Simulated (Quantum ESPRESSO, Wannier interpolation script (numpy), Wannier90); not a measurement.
# MnRh: intrinsic Hall effects, part 3 of 3

How large a transverse current does the Berry curvature of MnRh drive, and how does it follow the filling?

Quantum ESPRESSO and Wannier90; PBE, plane waves, spinors with spin–orbit coupling; Wannier interpolation.

So far. Step 2 (The state with spin–orbit coupling): The run ends ferromagnetic, in the typed pattern.

**9. Interpolation on dense meshes**

Level of this step: Wannier interpolation of PBE plane-wave DFT on spinors with spin-orbit coupling, PseudoDojo norm-conserving fully relativistic potentials; rigid bands, intrinsic parts; majority spin along the axis (Wannier interpolation script (numpy)).

Now the model is summed over the zone. Several meshes show the convergence; the finer ones use the symmetry of the state to skip equivalent points.

A script takes Wannier90's subspace and gauge as they are, with no iterations of its own, and reads the exact spin matrices. Pairs of states closer than 0.02 eV are damped in the spin and orbital sums (the key broadening serves the optics alone). Meshes are rounded to multiples of the Wannier mesh, and the results are averaged over the point group, which imposes its zeros and equalities. The key l_leaves_out drops the listed p shells from the orbital operator. Vectors are given as (σ_yz, σ_zx, σ_xy). The axis is that of the majority spin, which the programs print as a positive magnetization (up less down electrons); the magnetic moment of electrons points against their spin, so papers that count along it give the other sign.

berry.in reads:

```
seed = w
model = wannier90
reduce_mesh = true
fermi_energy = 19.13813
temperature = 300
threads = 4
electrons = 16
moments = -0.000 0.000 3.372  0.000 0.000 0.147
meshes = 35 35 28  75 75 60  110 110 88
outer_window = 10.92 65.84
frozen_window = 10.92 22.14
l_leaves_out = 2 5  # p shells of the metals
broadening = 0.05
plane = -0.0 -0.5 -0.5  0 1 0  0 0 1
plane_points = 61
node_window = 0.2
node_mesh = 14
```

The run is started by

```console
python berry.py berry.in
```

The log of the run:

```text
Wannier interpolation of Berry-phase quantities

 bands 74, functions 36, k-points 100 (5 5 4), neighbours 6
 states in the outer window: 69 to 73; frozen: 20 to 24
 subspace: Omega_I = 23.9136 A^2 [...]; least singular value of the projections 1.65e-01; [...]; share on the trial orbitals 0.9921
 total spread 42.0906 A^2
   n      centre (A)                     spread (A^2)
   1    0.0000    0.0000    0.0000     1.5899
   2    0.0000    0.0000    0.0000     1.6767
   3    0.0000    0.0000    0.0000     1.6310
   4    0.0000    0.0000    0.0000     1.7409
   5    0.0000    0.0000    0.0000     1.5569
   6    0.0000    0.0000    0.0000     1.6466
[...]
sums are averaged over 16 operations of the point group (8 with time reversal)
 Fermi level of the model for 16 electrons at 300 K: 19.1450 eV (+7 meV from the typed one)
 model ready

 anomalous Hall conductivity at the Fermi level (S/cm)
   mesh            T = 0: yz          zx          xy    |  T: yz          zx          xy   points summed
   35   35   28          0.0         0.0     -1248.7  |         0.0         0.0     -1210.9     34300
   75   75   60          0.0         0.0     -1220.5  |         0.0         0.0     -1106.5     28800
  110  110   88          0.0         0.0     -1092.2  |         0.0         0.0     -1084.2     93600
 mesh 35 35 28: spin Hall z:xy x:yz y:zx     506.6    2160.8      37.2; orbital    1818.8    2092.6    1891.9; Nernst   0.000   0.000   2.212
 mesh 75 75 60: spin Hall z:xy x:yz y:zx     499.4    2131.6      38.1; orbital    1811.2    2043.8    1871.1; Nernst   0.000   0.000   2.355
 mesh 110 110 88: spin Hall z:xy x:yz y:zx     500.9    2117.4      30.2; orbital    1818.6    2039.2    1890.3; Nernst   0.000   0.000  -0.136
 largest part removed by the averaging on the shifted mesh 35 35 28 (noise of model and mesh): ahc 23, shc 93, ohc 26

 at the Fermi level, T = 300 K: states below 16.000, density of states 2.481 /eV a cell
 anomalous Nernst conductivity yz zx xy (A/(m K)):     0.000     0.000    -0.136
 plasma energies xx yy zz (eV):    5.993    5.993    6.796
 spin moment of the model (muB):    0.000    0.000    3.551
 orbital moment about the atoms (muB):   0.0000   0.0000   0.0239
 spin Hall conductivity ((hbar/e) S/cm); rows current, columns field
   x         0.0        0.0        0.0
             0.0        0.0     2117.4
             0.0      -30.2        0.0
   y         0.0        0.0    -2117.4
             0.0        0.0        0.0
            30.2        0.0        0.0
   z         0.0      500.9        0.0
          -500.9        0.0        0.0
             0.0        0.0        0.0
 orbital (atom-centred) Hall conductivity ((hbar/e) S/cm); rows current, columns field
   x         0.0        0.0        0.0
             0.0        0.0     2039.2
             0.0    -1890.3        0.0
   y         0.0        0.0    -2039.2
             0.0        0.0        0.0
          1890.3        0.0        0.0
   z         0.0     1818.6        0.0
         -1818.6        0.0        0.0
             0.0        0.0        0.0
[...]
curvature map on 61 x 61 points: largest |Omega| x y z (A^2)        0.0    16181.3     4416.0

 touching points of neighbouring bands within 0.2 eV: 40 found (the search isn't exhaustive)
    k (fractional)              lower band  E-EF (eV)  Chern number
   0.0000   0.0000  -0.2803       17      -0.028 line or unresolved
   0.1510  -0.4828   0.5000       16       0.150 line or unresolved
  -0.4828   0.1510   0.5000       16       0.150 line or unresolved
   0.0000   0.0000  -0.4081       19      -0.180       +1
  -0.4188  -0.4188  -0.1178       13      -0.138       -1
   0.4374  -0.4265   0.0000       12       0.151 line or unresolved
  -0.4265   0.4374   0.0000       12       0.151 line or unresolved
   0.0926   0.0000   0.3199       17       0.043 line or unresolved
   0.0000   0.0926   0.3199       17       0.043 line or unresolved
  -0.3777  -0.3777   0.3829       16       0.068 line or unresolved
   0.0000   0.0000   0.2803       17      -0.028 line or unresolved
   0.0332   0.4346   0.5000       15       0.012 line or unresolved
   0.4346   0.0332   0.5000       15       0.012 line or unresolved
  -0.4188  -0.4188   0.1178       13      -0.138       +1
   0.5000  -0.5000   0.0792       11       0.025       +1
   0.0240  -0.0631   0.0000       15       0.106 line or unresolved
  -0.0631   0.0240   0.0000       15       0.106 line or unresolved
   0.0000   0.0000   0.3709       18      -0.186 line or unresolved
   0.0000   0.0000  -0.3709       18      -0.186 line or unresolved
   0.3777  -0.3777  -0.3829       16       0.068 line or unresolved
  -0.3777   0.3777  -0.3829       16       0.068 line or unresolved
  -0.1517  -0.4839   0.5000       16       0.151 line or unresolved
  -0.4839  -0.1517   0.5000       16       0.151 line or unresolved
  -0.2590   0.0055   0.5000       17       0.018 line or unresolved
   0.0055  -0.2590   0.5000       17       0.018 line or unresolved
   0.2367   0.0972   0.3574       17      -0.113 line or unresolved
   0.0972   0.2367   0.3574       17      -0.113 line or unresolved
  -0.3541  -0.0948  -0.3202       16       0.016       -1
  -0.0948  -0.3541  -0.3202       16       0.016       -1
   0.0703   0.0040   0.0000       15       0.098 line or unresolved
   0.0040   0.0703   0.0000       15       0.098 line or unresolved
   0.4430  -0.0448  -0.5000       16       0.107 line or unresolved
  -0.0448   0.4430  -0.5000       16       0.107 line or unresolved
  -0.0948  -0.3541   0.3202       16       0.016       +1
  -0.3541  -0.0948   0.3202       16       0.016       +1
  -0.2367   0.0972  -0.3574       17      -0.113 line or unresolved
   0.0972  -0.2367  -0.3574       17      -0.113 line or unresolved
   0.0000   0.0000  -0.1213       15       0.152       +1
   0.2367  -0.0972  -0.3574       17      -0.113 line or unresolved
  -0.0972   0.2367  -0.3574       17      -0.113 line or unresolved

 done
```

The model follows the run's bands within 1.5 eV of the Fermi energy to 23 meV r.m.s. and 191 meV at worst, inside the 50 and 400 meV that were set as limits.

On the meshes from coarse to fine the Hall conductivity along the spin axis at 300 K reads -1211, -1107 and -1084 S/cm. The last step changes it by about 2 %.

On the meshes from coarse to fine the spin Hall component z:xy at 300 K reads 507, 499 and 501 (hbar/e) S/cm. The last step changes it by under 1 %, so at the Fermi energy the sum has settled for this model.

T = 300 K, mesh [110, 110, 88]. Table of anomalous Hall conductivity, xy by shift of the Fermi energy, zero at the neutral filling:

shift of the Fermi energy (eV), anomalous Hall conductivity, xy (S/cm) and a bar from the least value:
```
    -1.50       1396 ##############################
    -1.35       1361 ##############################
    -1.20        442 ###################
    -1.05        -55 ##############
    -0.95       -436 #########
    -0.80       -492 #########
    -0.65      -1007 ###
    -0.50      -1241 
    -0.35      -1267 
    -0.20      -1143 #
    -0.05      -1045 ##
     0.00      -1084 ##
     0.05       -962 ###
     0.20      -1157 #
     0.35       -816 #####
     0.50       -486 #########
     0.65       -514 ########
     0.80       -694 ######
     0.95       -504 #########
     1.05       -401 ##########
     1.20       -290 ###########
     1.35       -136 #############
     1.50       -142 #############
```

T = 300 K, mesh [110, 110, 88]. Spin Hall conductivity, z:xy against shift of the Fermi energy, zero at the neutral filling:

| shift of the Fermi energy (eV) | spin Hall conductivity, z:xy ((hbar/e) S/cm) |
| --- | --- |
| -1.50 | 11.4 |
| -1.35 | -72.2 |
| -1.20 | -22.4 |
| -1.05 | -108 |
| -0.95 | -193 |
| -0.80 | -97.1 |
| -0.65 | 353 |
| -0.50 | 536 |
| -0.35 | 454 |
| -0.20 | 369 |
| -0.05 | 466 |
| 0.00 | 501 |
| 0.05 | 530 |
| 0.20 | 496 |
| 0.35 | 385 |
| 0.50 | 284 |
| 0.65 | 178 |
| 0.80 | 139 |
| 0.95 | 177 |
| 1.05 | 139 |
| 1.20 | 115 |
| 1.35 | 149 |
| 1.50 | 248 |

Sign(Ω) log10(1 + |Ω|/Å²), Ω along z of the filled states over k along [0.0, 1.0, 0.0] and k along [0.0, 0.0, 1.0].

Values, 12 rows by 16 columns, each cell a mean:
```
 0.51  1.24 -0.24 -0.76 -0.71  0.21  0.09 -0.21 -0.21  0.09  0.21 -0.71 -0.76 -0.24  1.24  0.51
 0.81  0.88 -0.27 -0.17 -0.15 -0.15 -0.08 -0.51 -0.51 -0.08 -0.15 -0.15 -0.17 -0.27  0.88  0.81
 0.77  1.00 -0.19 -0.08 -0.09 -0.16 -0.32 -0.31 -0.31 -0.32 -0.16 -0.09 -0.08 -0.19  1.00  0.77
 0.43 -0.52 -0.63 -0.08 -0.08 -0.05  0.13  0.46  0.46  0.13 -0.05 -0.08 -0.08 -0.63 -0.52  0.43
 0.12 -0.27 -0.37 -0.05  0.01  0.18  0.72  0.36  0.36  0.72  0.18  0.01 -0.05 -0.37 -0.27  0.12
-0.04 -0.22 -0.32 -0.02  0.14  0.42  0.96 -0.06 -0.06  0.96  0.42  0.14 -0.02 -0.32 -0.22 -0.04
-0.04 -0.22 -0.32 -0.02  0.14  0.42  0.96 -0.06 -0.06  0.96  0.42  0.14 -0.02 -0.32 -0.22 -0.04
 0.12 -0.27 -0.37 -0.05  0.01  0.18  0.72  0.36  0.36  0.72  0.18  0.01 -0.05 -0.37 -0.27  0.12
 0.43 -0.52 -0.63 -0.08 -0.08 -0.05  0.13  0.46  0.46  0.13 -0.05 -0.08 -0.08 -0.63 -0.52  0.43
 0.77  1.00 -0.19 -0.08 -0.09 -0.16 -0.32 -0.31 -0.31 -0.32 -0.16 -0.09 -0.08 -0.19  1.00  0.77
 0.81  0.88 -0.27 -0.17 -0.15 -0.15 -0.08 -0.51 -0.51 -0.08 -0.15 -0.15 -0.17 -0.27  0.88  0.81
 0.51  1.24 -0.24 -0.76 -0.71  0.21  0.09 -0.21 -0.21  0.09  0.21 -0.71 -0.76 -0.24  1.24  0.51
```
Columns: k along [0.0, 1.0, 0.0] from -0.5 to 0.5; rows upwards: k along [0.0, 0.0, 1.0] from -0.5 to 0.5.

Touching points found near the Fermi energy:

| k1 | k2 | k3 | lower band of the model | E - EF (eV) | Chern number (0: line or unresolved) |
| --- | --- | --- | --- | --- | --- |
| 0 | 0 | -0.2803 | 17 | -0.028 | 0 |
| 0.151 | -0.4828 | 0.5 | 16 | 0.15 | 0 |
| -0.4828 | 0.151 | 0.5 | 16 | 0.15 | 0 |
| 0 | 0 | -0.4081 | 19 | -0.18 | 1 |
| -0.4188 | -0.4188 | -0.1178 | 13 | -0.138 | -1 |
| 0.4374 | -0.4265 | 0 | 12 | 0.151 | 0 |
| -0.4265 | 0.4374 | 0 | 12 | 0.151 | 0 |
| 0.0926 | 0 | 0.3199 | 17 | 0.043 | 0 |
| 0 | 0.0926 | 0.3199 | 17 | 0.043 | 0 |
| -0.3777 | -0.3777 | 0.3829 | 16 | 0.068 | 0 |
| 0 | 0 | 0.2803 | 17 | -0.028 | 0 |
| 0.0332 | 0.4346 | 0.5 | 15 | 0.012 | 0 |
| 0.4346 | 0.0332 | 0.5 | 15 | 0.012 | 0 |
| -0.4188 | -0.4188 | 0.1178 | 13 | -0.138 | 1 |
| 0.5 | -0.5 | 0.0792 | 11 | 0.025 | 1 |
| 0.024 | -0.0631 | 0 | 15 | 0.106 | 0 |
| -0.0631 | 0.024 | 0 | 15 | 0.106 | 0 |
| 0 | 0 | 0.3709 | 18 | -0.186 | 0 |
| 0 | 0 | -0.3709 | 18 | -0.186 | 0 |
| 0.3777 | -0.3777 | -0.3829 | 16 | 0.068 | 0 |
| -0.3777 | 0.3777 | -0.3829 | 16 | 0.068 | 0 |
| -0.1517 | -0.4839 | 0.5 | 16 | 0.151 | 0 |
| -0.4839 | -0.1517 | 0.5 | 16 | 0.151 | 0 |
| -0.259 | 0.0055 | 0.5 | 17 | 0.018 | 0 |
| 0.0055 | -0.259 | 0.5 | 17 | 0.018 | 0 |
| 0.2367 | 0.0972 | 0.3574 | 17 | -0.113 | 0 |
| 0.0972 | 0.2367 | 0.3574 | 17 | -0.113 | 0 |
| -0.3541 | -0.0948 | -0.3202 | 16 | 0.016 | -1 |
| -0.0948 | -0.3541 | -0.3202 | 16 | 0.016 | -1 |
| 0.0703 | 0.004 | 0 | 15 | 0.098 | 0 |
| 0.004 | 0.0703 | 0 | 15 | 0.098 | 0 |
| 0.443 | -0.0448 | -0.5 | 16 | 0.107 | 0 |
| -0.0448 | 0.443 | -0.5 | 16 | 0.107 | 0 |
| -0.0948 | -0.3541 | 0.3202 | 16 | 0.016 | 1 |
| -0.3541 | -0.0948 | 0.3202 | 16 | 0.016 | 1 |
| -0.2367 | 0.0972 | -0.3574 | 17 | -0.113 | 0 |
| 0.0972 | -0.2367 | -0.3574 | 17 | -0.113 | 0 |
| 0 | 0 | -0.1213 | 15 | 0.152 | 1 |
| 0.2367 | -0.0972 | -0.3574 | 17 | -0.113 | 0 |
| -0.0972 | 0.2367 | -0.3574 | 17 | -0.113 | 0 |

Lorentzian half width 0.05 eV; sound only where both levels lie in the frozen window. The interband conductivity by photon energy:

| photon energy (eV) | Re xx = Re yy (S/cm) | Re zz (S/cm) | Re xy (S/cm) | Im xy (S/cm) |
| --- | --- | --- | --- | --- |
| 0.0000 | 4141 | 5711 | -1069 | 0 |
| 0.2500 | 5715 | 5365 | -580 | -573 |
| 0.5000 | 4235 | 4754 | -285 | -585 |
| 0.7500 | 4769 | 4324 | -28 | -405 |
| 1.0000 | 4342 | 3753 | 51 | -350 |
| 1.2500 | 5158 | 3647 | 99 | -227 |
| 1.5000 | 6766 | 5062 | 112 | -113 |
| 1.7500 | 8547 | 6314 | -31 | -77 |
| 2.0000 | 8030 | 6496 | -7 | -206 |
| 2.2500 | 6922 | 5807 | 88 | -200 |
| 2.5000 | 7003 | 6269 | 182 | -147 |
| 2.7500 | 7316 | 7236 | 202 | -38 |
| 3.0000 | 6602 | 7994 | 180 | 71 |
| 3.2500 | 6093 | 8093 | 83 | 183 |
| 3.5000 | 5412 | 7213 | -5 | 166 |
| 3.7500 | 5781 | 7197 | -193 | 141 |
| 4.0000 | 5739 | 7446 | -212 | -54 |
| 4.2500 | 5048 | 6473 | -92 | -115 |
| 4.5000 | 4378 | 5621 | -80 | -112 |
| 4.7500 | 4289 | 4734 | -24 | -111 |
| 5.0000 | 4257 | 4266 | -26 | -123 |
| 5.2500 | 4654 | 4051 | 4 | -147 |
| 5.5000 | 4166 | 3908 | 64 | -135 |
| 5.7500 | 3505 | 3392 | 87 | -82 |
| 6.0000 | 2958 | 2959 | 88 | -73 |

**10. Spin Hall conductivity by postw90**

postw90 gives one component by its own formula, as a check of size and sign.

w.win reads:

```
(the same file with)
berry = true
berry_task = shc
shc_method = qiao
berry_kmesh = 20 20 16
shc_alpha = 1
shc_beta = 2
shc_gamma = 3
kubo_adpt_smr = false
kubo_smr_fixed_en_width = 0.05
fermi_energy_min = 18.1381
fermi_energy_max = 20.1381
fermi_energy_step = 0.1
```

The run is started by

```console
OMP_NUM_THREADS=1 mpirun -n 4 postw90.x w > shc.out
```

The log of the run:

```text
[excerpt: banners, tables of k-points and intermediate centres left out]
                                    SYSTEM
                                    ------
                              Lattice Vectors (Ang)
                    a_1     2.778930   0.000000   0.000000
                    a_2     0.000000   2.778930   0.000000
                    a_3     0.000000   0.000000   3.560000
                   Unit Cell Volume:      27.49192  (Ang^3)
                        Reciprocal-Space Vectors (Ang^-1)
                    b_1     2.261009   0.000000   0.000000
                    b_2     0.000000   2.261009   0.000000
                    b_3     0.000000   0.000000   1.764940
 *----------------------------------------------------------------------------*
 |   Site       Fractional Coordinate          Cartesian Coordinate (Ang)     |
 +----------------------------------------------------------------------------+
 | mn   1   0.00000   0.00000   0.00000   |    0.00000   0.00000   0.00000    |
 | rh   1   0.50000   0.50000   0.50000   |    1.38946   1.38946   1.78000    |
 *----------------------------------------------------------------------------*
 *-------------------------------- POSTW90 -----------------------------------*
 |  Number of Wannier Functions               :                36             |
 |  Number of electrons per state             :                 1             |
 |  Scissor shift applied to conduction bands :             0.000             |
 |  Number of valence bands                   :       not defined             |
 |  Fermi energy     :      21 steps from   18.138 to   20.138 eV             |
 |  Output verbosity (1=low, 5=high)          :                 1             |
 |  Timing Level (1=low, 5=high)              :                 1             |
[... cut ...]
 +----------------------------------------------------------------------------+
 | Completeness relation is fully satisfied [Eq. (B1), PRB 56, 12847 (1997)]  |
 +----------------------------------------------------------------------------+
 |                  b_k Vectors (Ang^-1) and Weights (Ang^2)                  |
 |                  ----------------------------------------                  |
 |            No.         b_k(x)      b_k(y)      b_k(z)        w_b           |
 |            ---        --------------------------------     --------        |
 +----------------------------------------------------------------------------+
 |                           b_k Directions (Ang^-1)                          |
 |                           -----------------------                          |
 |            No.           x           y           z                         |
 |            ---        --------------------------------                     |
 +----------------------------------------------------------------------------+
 Reading restart information from file w.chk :
 written on   at 21:48:44 ... done
 Reading overlaps from w.mmn in get_AA_R
 Reading spin matrices from w.spn in get_SS_R : Created
 Reading spin matrices from w.spn in get_SHC_R : Created
 Reading overlaps from w.mmn in get_SHC_R
 Properties calculated in module  b e r r y
   * Spin Hall Conductivity
     Qiao's SHC (Phys.Rev.B 98.214402)
     Fermi energy scan
 Calculation started
 Interpolation grid: 20 20 16
 Using fixed smearing
       fixed smearing width    0.050 eV
 Output data files related to Spin Hall conductivity:
   * w-shc-fermiscan.dat
 All done: postw90 exiting
```

T = 0 K, mesh [20, 20, 16]. The spin Hall conductivity, z:xy by shift of the Fermi energy, zero at the Fermi energy typed for the model:

| shift of the Fermi energy (eV) | spin Hall conductivity, z:xy ((hbar/e) S/cm) |
| --- | --- |
| -1.000 | -188 |
| -0.900 | -384 |
| -0.800 | -201 |
| -0.700 | 90.7 |
| -0.600 | 473 |
| -0.500 | 707 |
| -0.400 | 542 |
| -0.300 | 415 |
| -0.200 | 160 |
| -0.100 | 707 |
| 0.000 | 1024 |
| 0.100 | 333 |
| 0.200 | 438 |
| 0.300 | 350 |
| 0.400 | 312 |
| 0.500 | 243 |
| 0.600 | 219 |
| 0.700 | 148 |
| 0.800 | 70.2 |
| 0.900 | 98.7 |
| 1.000 | 108 |

The scan is centred on the Fermi energy typed for the model. At zero temperature and on this coarse mesh it is a rough check: at zero shift it gives 1024, and the dense sum at 300 K gave 501 for this component. The two also damp close pairs of states differently (0.05 and 0.02 eV), which matters where spin–orbit splittings are that small.

**11. A check by hand**

The volume an atom is 13.75 Å³, and its cube root, d = 2.40 Å, serves as a length scale. One conductance quantum over that length gives (e²/h)/d = 3.874×10⁻⁵ S / 2.40×10⁻⁸ cm = 1614 S/cm. The computed -1084 S/cm is -0.67 of that. For a sample with a resistivity of 50 μΩ cm (σ = 2×10⁴ S/cm, a value assumed for the example) the Hall angle would be -1084/20000 = -5.4 %.

**12. Results**

| Item | Value |
| --- | --- |
| state | ferromagnetic |
| anomalous Hall conductivity at 300 K (yz, zx, xy) | 0, 0, -1084 S/cm |
| anomalous Nernst conductivity at 300 K | 0, 0, -0.14 A/(m K), in doubt |
| spin Hall conductivity z:xy (spin:current,field) at 300 K | 501 (hbar/e) S/cm |
| Wannier functions | 36, miss along the path 23 meV r.m.s. near the Fermi energy |

**Reading.** At 300 K the intrinsic Hall conductivity along the spin axis is -1084 S/cm. The spin Hall conductivity z:xy is 501 (hbar/e) S/cm, a sizeable value. Within ±1.0 eV this spin Hall component is largest in size, about 536, with the Fermi energy shifted by 0.10 eV, and it changes sign in that range; away from zero shift the mesh wasn't checked. In doubt: the Nernst value (not converged in the mesh; not checked against a second model). A shift of the Fermi energy by ±0.1 eV moves the largest component between -1084 and -744 S/cm. The curvature is concentrated in small spots (up to 4416 Å² on the map), which is why the sums need dense meshes. The search found 9 touching points with a Chern number within 0.2 eV of the Fermi energy; their charges sum to +3, so the list is not whole. In the results only the spin Hall component with the spin along the moments is given; where spin–orbit splittings are small, it also hangs on the damping of close pairs (0.02 eV here). Only the intrinsic part is computed; wherever there are carriers, scattering adds side-jump and skew parts of either sign. The typed magnetic state was kept; it was not shown to be the lowest, and a real sample may order otherwise.

[Logs and program files are shortened in this print: banners, set-up blocks, solver, clock and traceback lines can be left out without a mark of their own.]

[Logs are printed without paths, hosts, clocks, repeated set-up lines and the standing remarks that a program may print on its own settings, such as how far it seeks lower states.]

[Hosts, paths, dates, database ids (printed as entryN), source tags and the programs' standing remarks are cut or masked in the printed files.]

[Where a cell is said to come from a database of computed structures, the database is the Materials Project.]

[Lattice constants of own cells that a recipe calls measured were typed without a cited source.]

[This study's Quantum ESPRESSO runs used version 7.5.]
